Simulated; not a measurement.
**BaMn2As2: how far a computed U hangs on its recipe**

Aim: a Hubbard U for Mn in BaMn2As2 from linear response, and how it converges.

Calculated with an electronic-structure code; functionals named at each step; plane waves, collinear spin, no spin–orbit coupling.

This is a report of a sequence of runs, with most program output left out.

In doubt: warnings of the run leave room for a lower electronic state (in some of the runs), so energies may not be the lowest and differences between runs may mislead.

## 1. The starting structure

The structure is tetragonal, space group I4/mmm (No. 139). The conventional cell has a = 4.264 Å, b = 4.264 Å, c = 13.381 Å, α = 90.00°, β = 90.00°, γ = 90.00°. Nearest to Ba lie 8 As at 3.54 Å. Nearest to Mn lie 4 As at 2.61 Å. Nearest to As lie 4 Mn at 2.61 Å and 4 Ba at 3.54 Å. Farther neighbours are not listed.

As a file:

```cif
data_structure
_symmetry_space_group_name_H-M 'P 1'
_symmetry_Int_Tables_number 1
_cell_length_a 7.3384
_cell_length_b 7.3384
_cell_length_c 7.3384
_cell_angle_alpha 146.224
_cell_angle_beta 146.224
_cell_angle_gamma 48.515
_cell_volume 121.63
loop_
_atom_site_label
_atom_site_type_symbol
_atom_site_fract_x
_atom_site_fract_y
_atom_site_fract_z
_atom_site_occupancy
Ba1 Ba 0.00000 0.00000 0.00000 1
Mn2 Mn 0.75000 0.25000 0.50000 1
Mn3 Mn 0.25000 0.75000 0.50000 1
As4 As 0.63808 0.63808 0.00000 1
As5 As 0.36192 0.36192 0.00000 1
```

The cell comes from a database of computed structures, and need not be the one that the compound takes in experiment.

## 2. Choosing the state

The response depends on the magnetic state, so a state is chosen first.

2 starts were run under PBE; the lowest per atom is taken, and its run is shown. Energies are taken at zero occupation width.

Contents of input.yaml:

```yaml
crystal:
  lattice:
    - [-2.131839755, 2.131839755, 6.690485524]
    - [2.131839755, -2.131839754, 6.690485524]
    - [2.131839755, 2.131839754, -6.690485524]
  atoms:
    - { symbol: Ba, position: [0.0, 0.0, 0.0] }
    - { symbol: Mn, position: [0.75, 0.25, 0.5], spin: 3.5 }
    - { symbol: Mn, position: [0.25, 0.75, 0.5], spin: -3.5 }
    - { symbol: As, position: [0.63807672, 0.63807672, 0.0] }
    - { symbol: As, position: [0.36192328, 0.36192328, 0.0] }
magnetization:
  spin_polarized: true
kpoints:
  mp_grid: { grid: [10, 10, 10] }
hamiltonian:
  xc: pbe
scf:
  occupations: { method: fermi_dirac, width: 0.09 }
output:
  eigenvalues: true
  write_density: true
  write_potential: true
  elf: true
  volumetric_format: npy
```

The run is started by

```sh
$ dft run input.yaml --threads 4 --pin off --max-ram 8192MiB --backend cpu --events-out ev --progress --plain --runs-dir out
```

It took 58 s on 4 threads of Intel Xeon at 2.70GHz, shared host; peak memory 1.1 GiB; 3.6 min of CPU time.

```tsv
start	atoms	final state	energy (meV an atom)
parallel ++	5	ferromagnetic	157.0
compensated +−	5	antiferromagnetic	0.0
```

Spin moment in the sphere by atom:

```tsv
atom	spin moment in the sphere (μB)
Ba1	0.00
Mn2	3.70
Mn3	-3.70
As4	0.00
As5	0.00
```

Spin density of the compensated +− start:

Spin density in the ac plane of the conventional cell at fractional y = 0.000, with atoms of Ba and Mn and As within 0.2 Å of it.

Ten even steps from '_' (-5.2 e/Å³) to '@' (5.2 e/Å³), each cell a mean:
```
++++++++++++++++++++++++++++
++++++++++++++++++++++++++++
++++++++++++++++++++++++++++
++++++++++++++++++++++++++++
++++++++++++++++++++++++++++
++++++++++**%%@@##++++++++++
++++++++++++##%%**++++++++++
++++==++++++++++++++++====++
++++======++++++++++======++
++++======++++++++++======++
++++++++++++++++++++++++++++
++++++++++++++++++++++++++++
++++++++++++++++++++++++++++
++++++++++++++++++++++++++++
++++++++++++++++++++++++++++
++++++++++========++++++++++
++++++++==============++++++
++++======--..__::======++++
++++========::..--========++
++++====================++++
++++++================++++++
++++++++++++++++++++++++++++
++++++++++++++++++++++++++++
++++++++++++++++++++++++++++
```
Columns run along a (4.3 Å), rows up along c (13.4 Å), edges of the conventional cell, whose origin can differ from the input's. Atoms in or near the plane, at fractional coordinates: Ba at (0.00, 0.00), Mn at (0.50, 0.75), Mn at (0.50, 0.25), As at (0.00, 0.64), As at (0.00, 0.36).

## 3. PBE

A run without U, to see what the plain functional makes of this start.

Contents of input.yaml:

```yaml
crystal:
  lattice:
    - [-2.131839755, 2.131839755, 6.690485524]
    - [2.131839755, -2.131839754, 6.690485524]
    - [2.131839755, 2.131839754, -6.690485524]
  atoms:
    - { symbol: Ba, position: [0.0, 0.0, 0.0] }
    - { symbol: Mn, position: [0.75, 0.25, 0.5], spin: 4.1 }
    - { symbol: Mn, position: [0.25, 0.75, 0.5], spin: -4.1 }
    - { symbol: As, position: [0.63807672, 0.63807672, 0.0] }
    - { symbol: As, position: [0.36192328, 0.36192328, 0.0] }
magnetization:
  spin_polarized: true
kpoints:
  mp_grid: { grid: [11, 11, 11] }
hamiltonian:
  xc: pbe
scf:
  occupations: { method: fermi_dirac, width: 0.1 }
output:
  eigenvalues: true
```

Wall time 64 s (4 threads); peak memory 1.2 GiB; 4 min of CPU time.

Numbers from this step:

- magnetization: 0 μB
- final state: antiferromagnetic
- largest moment: 3.696 μB

## 4. Another input

The input is changed on purpose, to see how the run answers a poor choice.

Changes to input.yaml since step 3:

```diff
@@ -19,3 +19,4 @@
   occupations: { method: fermi_dirac, width: 0.1 }
+  max_iter: 60
 output:
-  eigenvalues: true
+  Eigenvalues: true
```

The job ended after 0.04 s (4 threads; peak memory 0.027 GiB).

The input was rejected at the start.

The program's message: “Error: YAML parse error: error: line 22 column 3: unknown field `Eigenvalues`, expected one of write_density, write_potential, write_potential_components, volumetric_format, write_bands, fatbands, pop …”

A key was misspelt on purpose.

## 5. PBE, one cell

The cheapest recipe shifts the site in the one cell.

Changes to input.yaml since step 4:

```diff
@@ -14,9 +14,11 @@
 kpoints:
-  mp_grid: { grid: [11, 11, 11] }
+  mp_grid: { grid: [9, 9, 9] }
 hamiltonian:
   xc: pbe
+  hubbard:
+    sites: [{ species: Mn, l: d, u_eff: linear-response }]
+    projectors: ortho-atomic
 scf:
   occupations: { method: fermi_dirac, width: 0.1 }
-  max_iter: 60
 output:
-  Eigenvalues: true
+  eigenvalues: true
```

Run time: 2.8 min. Hardware: 4 threads; peak memory 1.1 GiB; 11 min of CPU time.

Site by site:

```tsv
site	electrons	χ₀ (1/eV)	χ (1/eV)	U (eV)
Mn2	5.666	-0.5159	-0.1652	4.07
Mn3	5.666	-0.5159	-0.1652	4.07
```

For Mn2 the on-site elements alone give 1/χ₀ − 1/χ = 4.11 eV, the inverses of the full matrices 3.93 eV, and the program reports 4.07 eV, after an interpolation towards a dense mesh that it makes on unshifted meshes and on single cells of several shells. The state, moments and gap printed next belong to the closing SCF at this U.

Numbers from this step:

```
magnetization  : 0 μB
final state    : antiferromagnetic
largest moment : 4.276 μB
```

U on Mn is 4.07 eV. All images of the site are shifted together here, so the value is not converged.

## 6. PBE, q-mesh 2×2×2

A mesh of wavevectors stands for a supercell in which the shifted site is farther from its images.

Changes to input.yaml since step 5:

```diff
@@ -14,3 +14,3 @@
 kpoints:
-  mp_grid: { grid: [9, 9, 9] }
+  mp_grid: { grid: [10, 10, 10] }
 hamiltonian:
@@ -20,2 +20,3 @@
     projectors: ortho-atomic
+    lr: { qmesh: [2, 2, 2] }
 scf:
```

It took 12 min on 4 threads; peak memory 5.3 GiB.

Site by site:

```tsv
site	electrons	χ₀ (1/eV)	χ (1/eV)	U (eV)
Mn2	5.666	-0.6268	-0.1754	4.08
Mn3	5.666	-0.6268	-0.1754	4.08
```

For Mn2 the on-site elements alone give 1/χ₀ − 1/χ = 4.11 eV, the inverses of the full matrices 4.07 eV, and the program reports 4.08 eV, after an interpolation towards a dense mesh that it makes on unshifted meshes and on single cells of several shells. The state, moments and gap printed next belong to the closing SCF at this U.

Numbers from this step:

```yaml
magnetization: 0 μB
final_state: antiferromagnetic
largest_moment: 4.277 μB
```

U on Mn is 4.08 eV here against 4.07 eV (+0.3 %) in the run that differs in the way the response is sampled and in its k-mesh (PBE, one cell), at 4.1 times its CPU time.

## 7. PBE, one cell

This input is changed on purpose, to see how the response run answers a poor choice.

Changes to input.yaml since step 6:

```diff
@@ -14,3 +14,3 @@
 kpoints:
-  mp_grid: { grid: [10, 10, 10] }
+  mp_grid: { grid: [13, 13, 13] }
 hamiltonian:
@@ -20,5 +20,6 @@
     projectors: ortho-atomic
-    lr: { qmesh: [2, 2, 2] }
+    lr: { max_cycles: 5 }
 scf:
   occupations: { method: fermi_dirac, width: 0.1 }
+  max_iter: 100
 output:
```

Run time: 0.07 s. Hardware: 4 threads; peak memory 0.093 GiB.

The input was rejected at the start.

The program's message: “Error: inconsistent input (hamiltonian.hubbard.lr, hamiltonian.hubbard.sites[].u_eff, hamiltonian.hubbard.v[].v): tol/max_cycles/mixing control the self-consistent fixed-point loop, which the one-shot …”

The fault put into the input: cycles asked of a one-shot U.

## 8. PBE, shifted q-mesh 2×2×2

A mesh of wavevectors stands for a supercell in which the shifted site is farther from its images; shifted off q = 0, it leaves out the wavevector at which all images move together.

Changes to input.yaml since step 7:

```diff
@@ -14,3 +14,3 @@
 kpoints:
-  mp_grid: { grid: [13, 13, 13] }
+  mp_grid: { grid: [12, 12, 12] }
 hamiltonian:
@@ -20,6 +20,5 @@
     projectors: ortho-atomic
-    lr: { max_cycles: 5 }
+    lr: { qmesh: [2, 2, 2], qmesh_shift: [0.5, 0.5, 0.5] }
 scf:
   occupations: { method: fermi_dirac, width: 0.1 }
-  max_iter: 100
 output:
```

Run time: 19 min. Hardware: 4 threads; peak memory 7 GiB.

Bare and screened response, and U:

```tsv
site	electrons	χ₀ (1/eV)	χ (1/eV)	U (eV)
Mn2	5.666	-0.6304	-0.1754	4.10
Mn3	5.666	-0.6304	-0.1754	4.10
```

For Mn2 the on-site elements alone give 1/χ₀ − 1/χ = 4.12 eV, the inverses of the full matrices 4.10 eV, and the program reports 4.10 eV. The state, moments and gap printed next belong to the closing SCF at this U.

Read from the output:

* magnetization: 0 μB
* final state: antiferromagnetic
* largest moment: 4.278 μB

U on Mn is 4.10 eV here against 4.08 eV (+0.4 %) in the run that differs in the way the response is sampled and in its k-mesh (PBE, q-mesh 2×2×2), at 1.6 times its CPU time. Only one of the two values carries the program's interpolation, which is part of the difference.

## 9. PBE, one cell, self-consistent

The one-shot value comes from a state without U, which may be far from the corrected one. Cycling feeds each U back until it stands.

Changes to input.yaml since step 8:

```diff
@@ -14,3 +14,3 @@
 kpoints:
-  mp_grid: { grid: [12, 12, 12] }
+  mp_grid: { grid: [9, 9, 9] }
 hamiltonian:
@@ -18,5 +18,5 @@
   hubbard:
-    sites: [{ species: Mn, l: d, u_eff: linear-response }]
+    sites: [{ species: Mn, l: d, u_eff: self-consistent }]
     projectors: ortho-atomic
-    lr: { qmesh: [2, 2, 2], qmesh_shift: [0.5, 0.5, 0.5] }
+    lr: { max_cycles: 12 }
 scf:
```

Run time: 6.8 min. Hardware: 4 threads; peak memory 1.1 GiB; 26 min of CPU time.

U by cycle:

```tsv
cycle	U put in (eV)	largest change (eV)
1	0	4.1
2	4.07	0.43
3	3.64	0.044
4	3.69	0.0040
```

Bare and screened response, and U:

```tsv
site	electrons	χ₀ (1/eV)	χ (1/eV)	U (eV)
Mn2	5.415	-0.2021	-0.1158	3.68
Mn3	5.415	-0.2021	-0.1158	3.68
```

For Mn2 the on-site elements alone give 1/χ₀ − 1/χ = 3.69 eV, the inverses of the full matrices 3.66 eV, and the program reports 3.68 eV, after an interpolation towards a dense mesh that it makes on unshifted meshes and on single cells of several shells. The state, moments and gap printed next belong to the closing SCF at this U.

Numbers from this step:

- magnetization: 0 μB
- final state: antiferromagnetic
- largest moment: 4.244 μB

U on Mn is 3.68 eV here against 4.07 eV (-10 %) in the run that differs in self-consistency alone (PBE, one cell), at 2.4 times its CPU time. Both come from one cell, whose images are shifted too.

## 10. PBE, q-mesh 2×2×2, atomic projectors

The orbitals on which electrons are counted define U, so another set of projectors gives another number.

Changes to input.yaml since step 9:

```diff
@@ -14,3 +14,3 @@
 kpoints:
-  mp_grid: { grid: [9, 9, 9] }
+  mp_grid: { grid: [10, 10, 10] }
 hamiltonian:
@@ -18,5 +18,5 @@
   hubbard:
-    sites: [{ species: Mn, l: d, u_eff: self-consistent }]
-    projectors: ortho-atomic
-    lr: { max_cycles: 12 }
+    sites: [{ species: Mn, l: d, u_eff: linear-response }]
+    projectors: atomic
+    lr: { qmesh: [2, 2, 2] }
 scf:
```

Elapsed: 12 min, on 4 threads; peak memory 5.3 GiB.

Bare and screened response, and U:

```tsv
site	electrons	χ₀ (1/eV)	χ (1/eV)	U (eV)
Mn2	5.951	-0.6698	-0.2168	3.11
Mn3	5.951	-0.6698	-0.2168	3.11
```

For Mn2 the on-site elements alone give 1/χ₀ − 1/χ = 3.12 eV, the inverses of the full matrices 3.10 eV, and the program reports 3.11 eV, after an interpolation towards a dense mesh that it makes on unshifted meshes and on single cells of several shells. The state, moments and gap printed next belong to the closing SCF at this U.

Read from the output:

| Property | Result |
| --- | --- |
| magnetization | 0 μB |
| final state | antiferromagnetic |
| largest moment | 4.171 μB |

U on Mn is 3.11 eV here against 4.08 eV (-24 %) in the run that differs in the projectors alone (PBE, q-mesh 2×2×2), at 1.0 times its CPU time.

## 11. PBE, q-mesh 2×2×2, self-consistent

Changes to input.yaml since step 10:

```diff
@@ -18,5 +18,5 @@
   hubbard:
-    sites: [{ species: Mn, l: d, u_eff: linear-response }]
-    projectors: atomic
-    lr: { qmesh: [2, 2, 2] }
+    sites: [{ species: Mn, l: d, u_eff: self-consistent }]
+    projectors: ortho-atomic
+    lr: { qmesh: [2, 2, 2], max_cycles: 10 }
 scf:
```

It took 39 min on 4 threads; peak memory 5.7 GiB; 2.5 h of CPU time.

U by cycle:

```tsv
cycle	U put in (eV)	largest change (eV)
1	0	4.1
2	4.08	0.29
3	3.79	0.022
4	3.82	0.0017
```

The response of each shell:

```tsv
site	electrons	χ₀ (1/eV)	χ (1/eV)	U (eV)
Mn2	5.408	-0.2216	-0.1200	3.82
Mn3	5.408	-0.2216	-0.1200	3.82
```

For Mn2 the on-site elements alone give 1/χ₀ − 1/χ = 3.82 eV, the inverses of the full matrices 3.81 eV, and the program reports 3.82 eV, after an interpolation towards a dense mesh that it makes on unshifted meshes and on single cells of several shells. The state, moments and gap printed next belong to the closing SCF at this U.

Read from the output:

```
magnetization  : 0 μB
final state    : antiferromagnetic
largest moment : 4.255 μB
```

U on Mn is 3.82 eV here against 4.08 eV (-7 %) in the run that differs in self-consistency alone (PBE, q-mesh 2×2×2), at 3.4 times its CPU time.

## 12. Comparison

1 further run (PBE, q-mesh 2×2×2, rVV10 dispersion, k-point spacing 0.55 1/Å) did not converge, ran out of time or was refused, and is not shown.

```tsv
run	k-mesh	state of the response	U(Mn) (eV)	largest moment at that U (μB)	CPU time
PBE	11×11×11	-	0	3.70	4 min
PBE, one cell	9×9×9	chosen order	4.07	4.28	11 min
PBE, q-mesh 2×2×2	10×10×10	chosen order	4.08	4.28	44 min
PBE, shifted q-mesh 2×2×2	12×12×12	chosen order	4.10	4.28	71 min
PBE, one cell, self-consistent	9×9×9	chosen order	3.68	4.24	26 min
PBE, q-mesh 2×2×2, atomic projectors	10×10×10	chosen order	3.11	4.17	45 min
PBE, q-mesh 2×2×2, self-consistent	10×10×10	chosen order	3.82	4.25	2.5 h
```

## 13. Summary of results

| Quantity | Value |
| --- | --- |
| U(Mn), one-shot value on the finest mesh | 4.10 eV |
| U(Mn), self-consistent (q-mesh 2×2×2) | 3.82 eV |
| range of U(Mn) over these recipes | 3.11 to 4.10 eV |

What this shows: Linear response puts U for Mn in BaMn2As2 at 4.1 eV (PBE, shifted q-mesh 2×2×2), and the recipes tried spread from 3.1 to 4.1 eV. The cheapest one-shot value (PBE, one cell) is 4.07 eV and that on the finest mesh (PBE, shifted q-mesh 2×2×2) 4.10 eV, -0.7 % apart, at 6.7 times the CPU time. Iterating U to self-consistency took 4 cycles and ends at 3.82 eV, against 4.08 eV in one shot on the same sampling. The magnetic states on which the responses were measured: chosen order; 2 starts finished among the 2 run to choose the order.

[Logs and program files are shortened in this print: banners, set-up blocks, solver, clock and traceback lines can be left out without a mark of their own.]

[Logs are printed without paths, hosts, clocks, repeated set-up lines and the standing remarks that a program may print on its own settings, such as how far it seeks lower states.]

[Hosts, paths, dates, database ids (printed as entryN), source tags and the programs' standing remarks are cut or masked in the printed files.]

[Where a cell is said to come from a database of computed structures, the database is the Materials Project.]
